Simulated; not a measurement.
System: SrZrS3 (Pnma).

```cif
data_structure
_symmetry_space_group_name_H-M 'P 1'
_symmetry_Int_Tables_number 1
_cell_length_a 8.5040
_cell_length_b 3.8200
_cell_length_c 13.9170
_cell_angle_alpha 90.000
_cell_angle_beta 90.000
_cell_angle_gamma 90.000
_cell_volume 452.10
loop_
_atom_site_label
_atom_site_type_symbol
_atom_site_fract_x
_atom_site_fract_y
_atom_site_fract_z
_atom_site_occupancy
Sr1 Sr 0.06396 0.25000 0.18097 1
Sr2 Sr 0.93604 0.75000 0.81903 1
Sr3 Sr 0.56396 0.25000 0.31903 1
Sr4 Sr 0.43604 0.75000 0.68097 1
Zr5 Zr 0.67332 0.75000 0.05541 1
Zr6 Zr 0.17332 0.75000 0.44459 1
Zr7 Zr 0.82668 0.25000 0.55541 1
Zr8 Zr 0.32668 0.25000 0.94459 1
S9 S 0.66267 0.75000 0.48427 1
S10 S 0.20735 0.25000 0.78458 1
S11 S 0.48660 0.25000 0.10535 1
S12 S 0.98660 0.25000 0.39465 1
S13 S 0.33733 0.25000 0.51573 1
S14 S 0.01340 0.75000 0.60535 1
S15 S 0.16267 0.75000 0.01573 1
S16 S 0.70735 0.25000 0.71542 1
S17 S 0.29265 0.75000 0.28458 1
S18 S 0.79265 0.75000 0.21542 1
S19 S 0.83733 0.25000 0.98427 1
S20 S 0.51340 0.75000 0.89465 1
```

Geometry: measured lattice cell, ions relaxed with LDA; the structure entry is the Materials Project's. The runs that relaxed it are not among those shown. PAW set soft_2, made with PBE.

Gaps computed with an electronic-structure code without a self-energy: LDA 0.38 eV and PBE0 1.99 eV. The mean ε∞ by LDA perturbation theory is 8.23.

**Question.** Estimate the G0W0@LDA gap with 2×4×2 mesh, 1349 empty bands, screening to 120 eV, default PAW files.

About 1.33 eV: on its mesh the run moves the gap from 0.37 eV by +0.96 eV. Among the scalar-relativistic levels given, PBE0 is nearest (+0.66 eV). One-shot corrections scale roughly with one over ε∞, here 0.12. Bands and cutoff are finite, so the gap is not at the basis limit. The miss can reach some tenths of an eV and take either sign; the mesh is an error of its own. The 2×4×2 mesh is coarse for this cell (its supercell is 15 Å along the shortest edge). The RPA ε∞ on it, from the LDA start, is 7.16, 7.45 and 10.56; such meshes misread the long-range screening, most where the gap is narrow. The many-body steps are scalar-relativistic: spin-orbit coupling is not in them.

Measured cost of this study's runs, whether or not they are used above (SrZrS3, 20 atoms, cutoff 420 eV), all on 1 × NVIDIA GB200 with 32 threads of Arm Neoverse V2, shared host:

| run | level | k-mesh | empty bands | screening cutoff | frequencies | wall time |
| --- | --- | --- | --- | --- | --- | --- |
| SCF and bands | LDA | 4×6×2 | – | – | – | 3.3 s |
| G0W0 | LDA | 2×4×2 | 1349 | 120 eV | contour deformation | 51 s |
| dielectric response | LDA | 4×6×2 | – | – | – | 14 s |
| SCF and bands | PBE0 | 2×4×2 | – | – | – | 13 s |

[Paths, hosts, dates, memory and timing lines, banners, echoed tables and standing remarks are left out of the program output.]

[Logs are printed without paths, hosts, clocks, repeated set-up lines and the standing remarks that a program may print on its own settings, such as how far it seeks lower states.]

[Runs of the session that timed out or met a known fault of the program may be left out.]

[Cells called generated may have been cut or substituted from an entry of the Crystallography Open Database or the Materials Project.]

[Hosts, paths, dates, database ids (printed as entryN), source tags and the programs' standing remarks are cut or masked in the printed files.]
